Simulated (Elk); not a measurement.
## HoBi: which magnetic order is lowest

Does HoBi prefer parallel or opposed moments, or none?

Method: PBE; all-electron APW+lo, Dirac cores, scalar-relativistic bands, in Elk 11.2.3 (patched build).

Most raw output is cut from this account.

### 1. The structure

The structure is cubic, space group Fm-3m (No. 225). The conventional cell has a = 6.228 Å, b = 6.228 Å, c = 6.228 Å, α = 90.00°, β = 90.00°, γ = 90.00°. Nearest to Ho lie 6 Bi at 3.11 Å. Bi has 6 Ho at 3.11 Å nearest. Farther neighbours are not listed.

### 2. Order 1, typed as ferro +

Parallel moments need no larger cell; this start tests for a ferromagnetic state only.

Moments are seeded by fields in the spheres (the last three columns under atoms), set against the wanted direction and reduced each loop.

Contents of elk.in:

```
tasks
  0
  33
  73

xctype
  20

reducebf
  0.6

epsengy
  1e-05

maxscl
  100

rgkmax
  7.0

nempty
  12

swidth
  0.003

lmaxi
  3

spinpol
  .true.

sppath
  './'

avec
  0.00000000000 5.88460715208 5.88460715208
  5.88460715208 0.00000000000 5.88460715208
  5.88460715208 5.88460715208 0.00000000000

atoms
  2
  'Ho.in'
  1
  0.0000000000 0.0000000000 0.0000000000   0.000000 0.000000 -0.300000
  'Bi.in'
  1
  0.5000000000 0.5000000000 0.5000000000   0.000000 0.000000 0.000000

ngridk
  8 8 8

plot3d
  0 0 0
  1 0 0
  0 1 0
  0 0 1
  23 23 23
```

Launch:

```bash
$ OMP_NUM_THREADS=2 elk
```

It took 2.4 min on 2 threads of Arm Neoverse V2, shared host; peak memory 0.25 GiB.

Numbers from this step:

- density of states at the Fermi level: 19.14 states/eV/cell
- moment between the spheres: 0.06027 μB
- magnetization: 3.721 μB
- final state: ferromagnetic
- largest moment: 3.637 μB

After 29 cycles the largest moment stands at 3.64 μB.

### 3. Start 2: antiferro q=(0,0,1/2) +-

An opposed order shows whether the pairs that it reverses prefer unlike signs.

This order needs a doubled cell of 4 atoms. Its mesh is chosen so that both cells sample the same points.

Contents of elk.in:

```
tasks
  0

xctype
  20

reducebf
  0.6

epsengy
  1e-05

maxscl
  100

rgkmax
  7.0

nempty
  12

swidth
  0.003

lmaxi
  3

spinpol
  .true.

sppath
  './'

avec
  0.00000000000 5.88460715208 5.88460715208
  5.88460715208 0.00000000000 5.88460715208
  11.76921430417 11.76921430417 0.00000000000

atoms
  2
  'Ho.in'
  2
  0.0000000000 0.0000000000 0.0000000000   0.000000 0.000000 -0.300000
  0.0000000000 0.0000000000 0.5000000000   0.000000 0.000000 0.300000
  'Bi.in'
  2
  0.5000000000 0.5000000000 0.2500000000   0.000000 0.000000 0.000000
  0.5000000000 0.5000000000 0.7500000000   0.000000 0.000000 0.000000

ngridk
  8 8 4
```

Launch:

```bash
$ OMP_NUM_THREADS=2 elk
```

Run time: 11 min. Hardware: 2 threads; peak memory 0.39 GiB.

The run was cut off at its time limit.

The energy still jumps by eV from cycle to cycle: the cycles are not settling, and other mixing or another start is needed.

After 24 loops the RMS change of the potential stands at 3e-03 Ha, and it does not fall steadily.

### 4. Run 3 (antiferro q=(0,1/2,1/2) +-)

Reversing part of the moments tests the sign of the couplings between them.

This order needs a doubled cell of 4 atoms. Its mesh is chosen so that both cells sample the same points.

Contents of elk.in:

```
tasks
  0

xctype
  20

reducebf
  0.6

epsengy
  1e-05

maxscl
  100

rgkmax
  7.0

nempty
  12

swidth
  0.003

lmaxi
  3

spinpol
  .true.

sppath
  './'

avec
  0.00000000000 5.88460715208 5.88460715208
  11.76921430417 0.00000000000 11.76921430417
  11.76921430417 5.88460715208 5.88460715208

atoms
  2
  'Ho.in'
  2
  0.0000000000 0.0000000000 0.0000000000   0.000000 0.000000 -0.300000
  0.0000000000 0.5000000000 0.0000000000   0.000000 0.000000 0.300000
  'Bi.in'
  2
  0.5000000000 0.0000000000 0.5000000000   0.000000 0.000000 0.000000
  0.5000000000 0.5000000000 0.5000000000   0.000000 0.000000 0.000000

ngridk
  8 4 8
```

Launch:

```bash
$ OMP_NUM_THREADS=2 elk
```

Run time: 13 min. Hardware: 2 threads; peak memory 0.4 GiB.

The run was cut off at its time limit.

It was cut off while still iterating. More time helps where the residual falls; where it has stalled, the mixing must change.

After 26 loops the RMS change of the potential stands at 3e-05 Ha, and it does not fall steadily.

### 5. Start 4: no spin polarisation

A run without seeds gives the energy of the state without moments.

Contents of elk.in:

```
tasks
  0

xctype
  20

epsengy
  1e-05

maxscl
  100

rgkmax
  7.0

nempty
  12

swidth
  0.003

lmaxi
  3

sppath
  './'

avec
  0.00000000000 5.88460715208 5.88460715208
  5.88460715208 0.00000000000 5.88460715208
  5.88460715208 5.88460715208 0.00000000000

atoms
  2
  'Ho.in'
  1
  0.0000000000 0.0000000000 0.0000000000   0.000000 0.000000 0.000000
  'Bi.in'
  1
  0.5000000000 0.5000000000 0.5000000000   0.000000 0.000000 0.000000

ngridk
  8 8 8
```

Launch:

```bash
$ OMP_NUM_THREADS=2 elk
```

Wall time 16 s (2 threads); peak memory 0.09 GiB.

Read from the output:

```
density of states at the Fermi level : 25.94 states/eV/cell
final state                          : non-magnetic (no spin polarisation)
```

It lies 1906 meV a seeded atom over the first start.

### 6. The states side by side

These are free energies at a smearing of 0.0816 eV, so its entropy term is in the differences. They are divided by the number of seeded atoms, so that cells of unlike size compare. Wavevectors q in the names are fractions of the reciprocal vectors of the first run's cell.

Orders:

```
               start    final state  typed order kept  energy over the lowest (meV a seeded atom)  largest sphere moment (μB)  net moment (μB a primitive cell)  DOS at the Fermi level (states/eV a primitive cell)  mesh matched  CPU time (s)
             ferro +  ferromagnetic               yes                                           0                       3.637                             3.721                                                19.14           yes         280.6
no spin polarisation   non-magnetic                 -                                        1906                           0                                 0                                                25.94           yes         31.05
```

### 7. Orbital moments

Orbital moments arise only with spin–orbit coupling, and measured moments hold them.

The run goes on from the saved lowest state, with the moments along the z axis of the cell.

Edit elk.in of step 5 so:

```diff
@@ -1,3 +1,4 @@
 tasks
-  0
+  1
+  15
 
@@ -5,2 +6,5 @@
   20
+
+reducebf
+  0.6
 
@@ -24,2 +28,11 @@
 
+spinpol
+  .true.
+
+spinorb
+  .true.
+
+cmagz
+  .true.
+
 sppath
@@ -36,3 +49,3 @@
   1
-  0.0000000000 0.0000000000 0.0000000000   0.000000 0.000000 0.000000
+  0.0000000000 0.0000000000 0.0000000000   0.000000 0.000000 -0.000300
   'Bi.in'
```

Launch:

```bash
$ OMP_NUM_THREADS=2 elk
```

Elapsed: 9.9 min, on 2 threads; peak memory 0.26 GiB.

Read from the output:

```
density of states at the Fermi level : 7.781 states/eV/cell
moment between the spheres           : 0.04230 μB
magnetization                        : 3.551 μB
final state                          : ferromagnetic
largest moment                       : 3.503 μB
```

Orbital moment <L> in the sphere by atom:

```
atom  x (μB)  y (μB)  z (μB)  size
 Ho1    0.00    0.00    5.07  5.07
 Bi2    0.00    0.00    0.00  0.00
```

### 8. What came out

* lower run: with moments
* largest site moment: 3.64 μB
* next state: non-magnetic, 1906 meV a seeded atom higher
* energy gained by spin polarisation: 1906 meV a seeded atom
* with spin–orbit coupling: largest spin moment and its orbital moment: 3.50 and 5.07 μB

What this shows: No opposed order could be compared. The parallel start holds moments up to 3.64 μB. 2 starts gave no converged result and are missing from the ranking; a lower order may hide there. The orbital moment is parallel to the spin, as Hund's third rule has it for a shell over half filled. No antiferromagnetic order was obtained, so the session says nothing on how the moments order. Open f shells have many stationary orbital fillings, so the state need not be the lowest, and spin-only moments miss the orbital part. Without a U the functional spreads the 4f electrons too much, so the state and its energies are unreliable.

[Logs and program files are shortened in this print: banners, set-up blocks, solver, clock and traceback lines can be left out without a mark of their own.]

[Logs are printed without paths, hosts, clocks, repeated set-up lines and the standing remarks that a program may print on its own settings, such as how far it seeks lower states.]

[Hosts, paths, dates, database ids (printed as entryN), source tags and the programs' standing remarks are cut or masked in the printed files.]

[Where a cell is said to come from a database of computed structures, the database is the Materials Project.]
